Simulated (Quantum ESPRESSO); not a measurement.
# BeS (F-43m): phonons against volume, part 2 of 8

Aim: how the vibrations of BeS shift with volume, and the expansion that follows.

What experiment has found for this phase:
- heat capacity C_P per formula unit 34.2 J/mol/K and bulk modulus 105 GPa near room temperature (given in “High-Throughput Prediction of Finite-Temperature Properties using the Quasi-Harmonic Approximation”, 2016, arXiv:1603.06924)

Quantum ESPRESSO 7.5; DFT LDA, scalar-relativistic, plane waves, GBRV ultrasoft pseudopotentials.

So far. Step 2 (Probe on a coarse mesh): The start is under -3.2 GPa at this level and looks like an insulator or semiconductor on this mesh.

The database entry behind the starting cell differs from later determinations by our own check (0.1 to 0.3 % short, probably kX units), so it need not match the best structure at ambient conditions.

### Step 3. Finding the static equilibrium

The vibrations must be taken about the equilibrium of this functional, not about the starting cell, so the structure is relaxed.

Contents of relax.in:

```
 &control
    calculation='vc-relax',
    prefix='x',
    outdir='./tmp',
    pseudo_dir='./pseudo',
    tprnfor=.true.,
    tstress=.true.,
    forc_conv_thr=2.0d-05,
    etot_conv_thr=1.0d-07,
    nstep=40,
 /
 &system
    ibrav=0,
    nat=2,
    ntyp=2,
    ecutwfc=45.0,
    ecutrho=270.0,
    occupations='fixed',
    nbnd=7,
 /
 &electrons
    conv_thr=1.0d-11,
    mixing_beta=0.7,
    electron_maxstep=100,
 /
 &ions
 /
 &cell
    press_conv_thr=0.1,
 /
ATOMIC_SPECIES
 Be      9.0122  Be.upf
 S      32.0600  S.upf
CELL_PARAMETERS angstrom
     0.000000000    2.425000000    2.425000000
     2.425000000    0.000000000    2.425000000
     2.425000000    2.425000000    0.000000000
ATOMIC_POSITIONS crystal
 Be     0.000000000   0.000000000   0.000000000
 S      0.250000000   0.250000000   0.250000000
K_POINTS automatic
 8 8 8 0 0 0
```

Command:

```bash
> OMP_NUM_THREADS=1 mpirun -n 8 pw.x -nk 8 -in relax.in > relax.out
```

What it wrote:

```text
[banner, memory and clock lines left out]
Program PWSCF v.7.5

     Message from routine setup:
     using ibrav=0 with symmetry is DISCOURAGED, use correct ibrav instead

     G-vector sticks info

     bravais-lattice index     =            0
     lattice parameter (alat)  =       6.4808  a.u.
     unit-cell volume          =     192.4695 (a.u.)^3
     number of atoms/cell      =            2
     number of atomic types    =            2
     number of electrons       =        10.00
     number of Kohn-Sham states=            7
     kinetic-energy cutoff     =      45.0000  Ry
     charge density cutoff     =     270.0000  Ry
     scf convergence threshold =      1.0E-11
     mixing beta               =       0.7000
     number of iterations used =            8  plain     mixing
     energy convergence thresh.=      1.0E-07
     force convergence thresh. =      2.0E-05
     press convergence thresh. =      1.0E-01
     Exchange-correlation=  SLA  PZ   NOGX NOGC
                           (   1   1   0   0   0   0   0)
     nstep                     =           40

     celldm(1)=   6.480755  celldm(2)=   0.000000  celldm(3)=   0.000000
     celldm(4)=   0.000000  celldm(5)=   0.000000  celldm(6)=   0.000000

     crystal axes: (cart. coord. in units of alat)
               a(1) = (   0.000000   0.707107   0.707107 )
               a(2) = (   0.707107   0.000000   0.707107 )
               a(3) = (   0.707107   0.707107   0.000000 )

     reciprocal axes: (cart. coord. in units 2 pi/alat)
               b(1) = ( -0.707107  0.707107  0.707107 )
               b(2) = (  0.707107 -0.707107  0.707107 )
               b(3) = (  0.707107  0.707107 -0.707107 )

     PseudoPot. # 1 for Be read from file:
     ./pseudo/Be.upf
     Pseudo is Ultrasoft, Zval =  4.0
     Using radial grid of  769 points,  6 beta functions with:
                l(1) =   0
                l(2) =   0
                l(3) =   0
                l(4) =   1
                l(5) =   1
                l(6) =   2
     Q(r) pseudized with 10 coefficients,  rinner =    1.000   1.000   1.000
                                                       1.000   1.000

     PseudoPot. # 2 for S  read from file:
     ./pseudo/S.upf
     Pseudo is Ultrasoft + core correction, Zval =  6.0
     Using radial grid of  907 points,  6 beta functions with:
                l(1) =   0
                l(2) =   0
                l(3) =   1
                l(4) =   1
                l(5) =   2
                l(6) =   2
     Q(r) pseudized with  8 coefficients,  rinner =    1.300   1.300   1.300
                                                       1.300   1.300

     atomic species   valence    mass     pseudopotential
     Be                4.00     9.01220     Be( 1.00)
     S                 6.00    32.06000     S ( 1.00)

     24 Sym. Ops. (no inversion) found

   Cartesian axes

     site n.     atom                  positions (alat units)
         1        Be     tau(   1) = (   0.0000000   0.0000000   0.0000000  )
         2        S      tau(   2) = (   0.3535534   0.3535534   0.3535534  )

     number of k points=    29
                       cart. coord. in units 2pi/alat
        k(    1) = (   0.0000000   0.0000000   0.0000000), wk =   0.0039062
        k(    2) = (   0.0883883   0.0883883  -0.0883883), wk =   0.0312500
        k(    3) = (   0.1767767   0.1767767  -0.1767767), wk =   0.0312500
        k(    4) = (   0.2651650   0.2651650  -0.2651650), wk =   0.0312500
        k(    5) = (  -0.3535534  -0.3535534   0.3535534), wk =   0.0156250
        k(    6) = (   0.1767767   0.0000000   0.0000000), wk =   0.0234375
        k(    7) = (   0.2651650   0.0883883  -0.0883883), wk =   0.0937500
        k(    8) = (   0.3535534   0.1767767  -0.1767767), wk =   0.0937500
        k(    9) = (  -0.2651650  -0.4419417   0.4419417), wk =   0.0937500
        k(   10) = (  -0.1767767  -0.3535534   0.3535534), wk =   0.0937500
        k(   11) = (  -0.0883883  -0.2651650   0.2651650), wk =   0.0937500
        k(   12) = (   0.0000000  -0.1767767   0.1767767), wk =   0.0468750
        k(   13) = (   0.3535534   0.0000000   0.0000000), wk =   0.0234375
        k(   14) = (   0.4419417   0.0883883  -0.0883883), wk =   0.0937500
        k(   15) = (  -0.1767767  -0.5303301   0.5303301), wk =   0.0937500
        k(   16) = (  -0.0883883  -0.4419417   0.4419417), wk =   0.0937500
[...]
Dense  grid:    14331 G-vectors     FFT dimensions: (  36,  36,  36)

     Smooth grid:     7799 G-vectors     FFT dimensions: (  27,  27,  27)

     Initial potential from superposition of free atoms

     starting charge       9.9998, renormalised to      10.0000
     Starting wfcs are    9 randomized atomic wfcs

     per-process dynamical memory:    19.9 Mb

     Self-consistent Calculation

     iteration #  1     ecut=    45.00 Ry     beta= 0.70
     Davidson diagonalization with overlap
     ethr =  1.00E-02,  avg # of iterations =  4.1

     Threshold (ethr) on eigenvalues was too large:
     Diagonalizing with lowered threshold

     Davidson diagonalization with overlap
     ethr =  4.24E-04,  avg # of iterations =  2.7

     total energy              =     -52.24460746 Ry
     estimated scf accuracy    <       0.04394184 Ry

     iteration #  2     ecut=    45.00 Ry     beta= 0.70
     Davidson diagonalization with overlap
     ethr =  4.39E-04,  avg # of iterations =  2.0

     total energy              =     -52.24885051 Ry
     estimated scf accuracy    <       0.00204651 Ry

     iteration #  3     ecut=    45.00 Ry     beta= 0.70
     Davidson diagonalization with overlap
     ethr =  2.05E-05,  avg # of iterations =  5.4

     total energy              =     -52.24931438 Ry
     estimated scf accuracy    <       0.00005337 Ry

     iteration #  4     ecut=    45.00 Ry     beta= 0.70
     Davidson diagonalization with overlap
     ethr =  5.34E-07,  avg # of iterations =  5.3

     total energy              =     -52.24936836 Ry
     estimated scf accuracy    <       0.00000320 Ry

     iteration #  5     ecut=    45.00 Ry     beta= 0.70
     Davidson diagonalization with overlap
     ethr =  3.20E-08,  avg # of iterations =  4.6

     total energy              =     -52.24937098 Ry
     estimated scf accuracy    <       0.00000048 Ry

     iteration #  6     ecut=    45.00 Ry     beta= 0.70
     Davidson diagonalization with overlap
     ethr =  4.79E-09,  avg # of iterations =  2.4

     total energy              =     -52.24937117 Ry
     estimated scf accuracy    <       0.00000003 Ry

     iteration #  7     ecut=    45.00 Ry     beta= 0.70
[...]
Pseudo is Ultrasoft, Zval =  4.0
     Using radial grid of  769 points,  6 beta functions with:
                l(1) =   0
                l(2) =   0
                l(3) =   0
                l(4) =   1
                l(5) =   1
                l(6) =   2
     Q(r) pseudized with 10 coefficients,  rinner =    1.000   1.000   1.000
                                                       1.000   1.000

     PseudoPot. # 2 for S  read from file:
     ./pseudo/S.upf
     Pseudo is Ultrasoft + core correction, Zval =  6.0
     Using radial grid of  907 points,  6 beta functions with:
                l(1) =   0
                l(2) =   0
                l(3) =   1
                l(4) =   1
                l(5) =   2
                l(6) =   2
     Q(r) pseudized with  8 coefficients,  rinner =    1.300   1.300   1.300
                                                       1.300   1.300

     atomic species   valence    mass     pseudopotential
     Be                4.00     9.01220     Be( 1.00)
     S                 6.00    32.06000     S ( 1.00)

     24 Sym. Ops. (no inversion) found

   Cartesian axes

     site n.     atom                  positions (alat units)
         1        Be     tau(   1) = (   0.0000000  -0.0000000  -0.0000000  )
         2        S      tau(   2) = (   0.3496709   0.3496709   0.3496709  )

     number of k points=    29
                       cart. coord. in units 2pi/alat
[...]
k(   22) = (   0.3574790   0.1787395  -0.0000000), wk =   0.0937500
        k(   23) = (  -0.2681093  -0.4468488   0.6255883), wk =   0.1875000
        k(   24) = (  -0.1787395  -0.3574790   0.5362185), wk =   0.0937500
        k(   25) = (  -0.1787395  -0.5362185   0.7149580), wk =   0.0937500
        k(   26) = (  -0.0893698  -0.4468488   0.6255883), wk =   0.1875000
        k(   27) = (   0.0000000  -0.3574790   0.5362185), wk =   0.0937500
        k(   28) = (  -0.7149580   0.1787395   0.0000000), wk =   0.0468750
        k(   29) = (  -0.7149580   0.3574790  -0.0000000), wk =   0.0234375

     Dense  grid:    13851 G-vectors     FFT dimensions: (  36,  36,  36)

     Smooth grid:     7631 G-vectors     FFT dimensions: (  27,  27,  27)

     Initial potential from superposition of free atoms

     starting charge       9.9998, renormalised to      10.0000
     Starting wfcs are    9 randomized atomic wfcs

     per-process dynamical memory:    26.9 Mb

     Self-consistent Calculation

[...]
c_bands:  1 eigenvalues not converged
     c_bands:  1 eigenvalues not converged
[...]
total energy              =     -52.25005189 Ry
[...]
iteration #  7     ecut=    45.00 Ry     beta= 0.70
     Davidson diagonalization with overlap
     ethr =  1.79E-08,  avg # of iterations =  2.1

     total energy              =     -52.25005216 Ry
     estimated scf accuracy    <       0.00000003 Ry

     iteration #  8     ecut=    45.00 Ry     beta= 0.70
     Davidson diagonalization with overlap
     ethr =  2.92E-10,  avg # of iterations =  5.4

     total energy              =     -52.25005221 Ry
     estimated scf accuracy    <          2.8E-10 Ry

     iteration #  9     ecut=    45.00 Ry     beta= 0.70
     Davidson diagonalization with overlap
     ethr =  2.77E-12,  avg # of iterations =  7.6

     total energy              =     -52.25005221 Ry
     estimated scf accuracy    <          4.4E-09 Ry

     iteration # 10     ecut=    45.00 Ry     beta= 0.70
     Davidson diagonalization with overlap
     ethr =  2.77E-12,  avg # of iterations =  3.6

     total energy              =     -52.25005221 Ry
     estimated scf accuracy    <          4.3E-11 Ry

     iteration # 11     ecut=    45.00 Ry     beta= 0.70
     Davidson diagonalization with overlap
     ethr =  4.35E-13,  avg # of iterations =  2.6

     total energy              =     -52.25005221 Ry
     estimated scf accuracy    <          9.8E-12 Ry

     iteration # 12     ecut=    45.00 Ry     beta= 0.70
     Davidson diagonalization with overlap
     ethr =  1.00E-13,  avg # of iterations =  1.9

     total energy              =     -52.25005221 Ry
     estimated scf accuracy    <          1.2E-11 Ry

     iteration # 13     ecut=    45.00 Ry     beta= 0.70
     Davidson diagonalization with overlap
     ethr =  1.00E-13,  avg # of iterations =  2.2

     total energy              =     -52.25005221 Ry
     estimated scf accuracy    <          1.0E-13 Ry

     iteration # 14     ecut=    45.00 Ry     beta= 0.70
     Davidson diagonalization with overlap
     ethr =  1.00E-13,  avg # of iterations =  1.0

     End of self-consistent calculation

          k = 0.0000 0.0000 0.0000 (   941 PWs)   bands (ev):

[...]
k = 0.2681 0.2681-0.2681 (   941 PWs)   bands (ev):

[...]
k = 0.1787 0.0000-0.0000 (   937 PWs)   bands (ev):

[...]
k = 0.2681 0.0894-0.0894 (   945 PWs)   bands (ev):

[...]
k = 0.3575 0.1787-0.1787 (   956 PWs)   bands (ev):

[...]
k = 0.3575 0.0000-0.0000 (   950 PWs)   bands (ev):

[...]
k = 0.4468 0.0894-0.0894 (   953 PWs)   bands (ev):

[...]
k =-0.0894-0.4468 0.4468 (   953 PWs)   bands (ev):

[...]
k =-0.0000-0.3575 0.3575 (   959 PWs)   bands (ev):

[...]
k = 0.5362 0.0000-0.0000 (   954 PWs)   bands (ev):

[...]
k =-0.0894-0.6256 0.6256 (   959 PWs)   bands (ev):

[...]
k = 0.0000-0.5362 0.5362 (   955 PWs)   bands (ev):

[...]
k =-0.7150-0.0000 0.0000 (   950 PWs)   bands (ev):

[...]
k = 0.3575 0.1787-0.0000 (   947 PWs)   bands (ev):

   -91.4186  -7.0436   2.0465   3.4530   4.5367  11.0855  12.8971

          k =-0.2681-0.4468 0.6256 (   945 PWs)   bands (ev):

   -91.4186  -6.4564   0.8165   2.9091   4.0327  11.5571  12.4279

          k =-0.1787-0.3575 0.5362 (   948 PWs)   bands (ev):

   -91.4186  -6.1563   0.2227   2.8202   3.7693  11.6158  12.2495

          k =-0.1787-0.5362 0.7150 (   952 PWs)   bands (ev):

   -91.4186  -6.2466   1.1078   2.6878   3.1597  10.2554  11.8629

          k =-0.0894-0.4468 0.6256 (   949 PWs)   bands (ev):

   -91.4186  -5.9289   0.8691   1.8959   2.9627  10.8972  13.1845

          k = 0.0000-0.3575 0.5362 (   944 PWs)   bands (ev):

   -91.4186  -6.0328   0.9225   1.7459   3.3802  11.5061  13.1949

          k =-0.7150 0.1787 0.0000 (   960 PWs)   bands (ev):

   -91.4186  -5.8419   0.7674   2.4272   2.5049   9.8478  11.5395

          k =-0.7150 0.3575-0.0000 (   952 PWs)   bands (ev):

   -91.4186  -5.8091   1.3560   1.6144   2.1516  12.0453  13.5893

     highest occupied, lowest unoccupied level (ev):     5.7231    8.5469

!    total energy              =     -52.25005221 Ry
     estimated scf accuracy    <          3.2E-14 Ry

     The total energy is the sum of the following terms:
     one-electron contribution =     -16.21402760 Ry
     hartree contribution      =       7.83348952 Ry
     xc contribution           =     -13.32122240 Ry
     ewald contribution        =     -30.54829172 Ry

     convergence has been achieved in  14 iterations

     Forces acting on atoms (cartesian axes, Ry/au):

     atom    1 type  1   force =     0.00000000   -0.00000000   -0.00000000
     atom    2 type  2   force =    -0.00000000    0.00000000    0.00000000

     Total force =     0.000000     Total SCF correction =     0.000000

     Computing stress (Cartesian axis) and pressure

          total   stress  (Ry/bohr**3)                   (kbar)     P=       -0.11
  -0.00000073   0.00000000  -0.00000000           -0.11        0.00       -0.00
   0.00000000  -0.00000073  -0.00000000            0.00       -0.11       -0.00
  -0.00000000   0.00000000  -0.00000073           -0.00        0.00       -0.11

     XML data file, charge density, pseudopotentials, collected wavefunctions
```

Elapsed: 6.2 s, on 8 MPI ranks of Arm Neoverse V1, shared host.

Relaxation path:

| step | energy less that of the first step (eV) | largest force (eV/Å) | volume (Å³) |
| --- | --- | --- | --- |
| 1 | 0.0000 | 0.0000 | 28.52 |
| 2 | -0.0070 | 0.0000 | 28.06 |
| 3 | -0.0094 | 0.0000 | 27.57 |
| 4 | -0.0094 | 0.0000 | 27.59 |
| 5 | -0.0094 | 0.0000 | 27.59 |
| 6 | -0.0093 | 0.0000 | 27.59 |

| conventional cell, symmetrised | before | after | change |
| --- | --- | --- | --- |
| a (Å) | 4.850 | 4.797 | -1.1 % |
| b (Å) | 4.850 | 4.797 | -1.1 % |
| c (Å) | 4.850 | 4.797 | -1.1 % |
| volume (Å³/atom) | 14.26 | 13.80 | -3.3 % |

The relaxed structure:

```
Be S
1.0
     0.00000    2.39837    2.39837
     2.39837    0.00000    2.39837
     2.39837    2.39837    0.00000
Be S
1 1
Direct
  0.00000 0.00000 0.00000
  0.25000 0.25000 0.25000
```

This step gave:

```yaml
volume_per_atom: 13.80 Å³
pressure: -0.01100 GPa
gap_on_the_k_mesh: 2.824 eV
```

After the last step pw.x solved the final cell once more on a basis chosen for it, which moves the energy without moving the atoms.

(Continued in part 3 of 8.)

[Logs are printed without paths, hosts, clocks, repeated set-up lines and the standing remarks that a program may print on its own settings, such as how far it seeks lower states.]

[Hosts, paths, dates, database ids (printed as entryN), source tags and the programs' standing remarks are cut or masked in the printed files.]

[A step with changed settings may run another functional than the one named; its input shows which.]

[Of the runs on displaced cells, only some may be shown.]
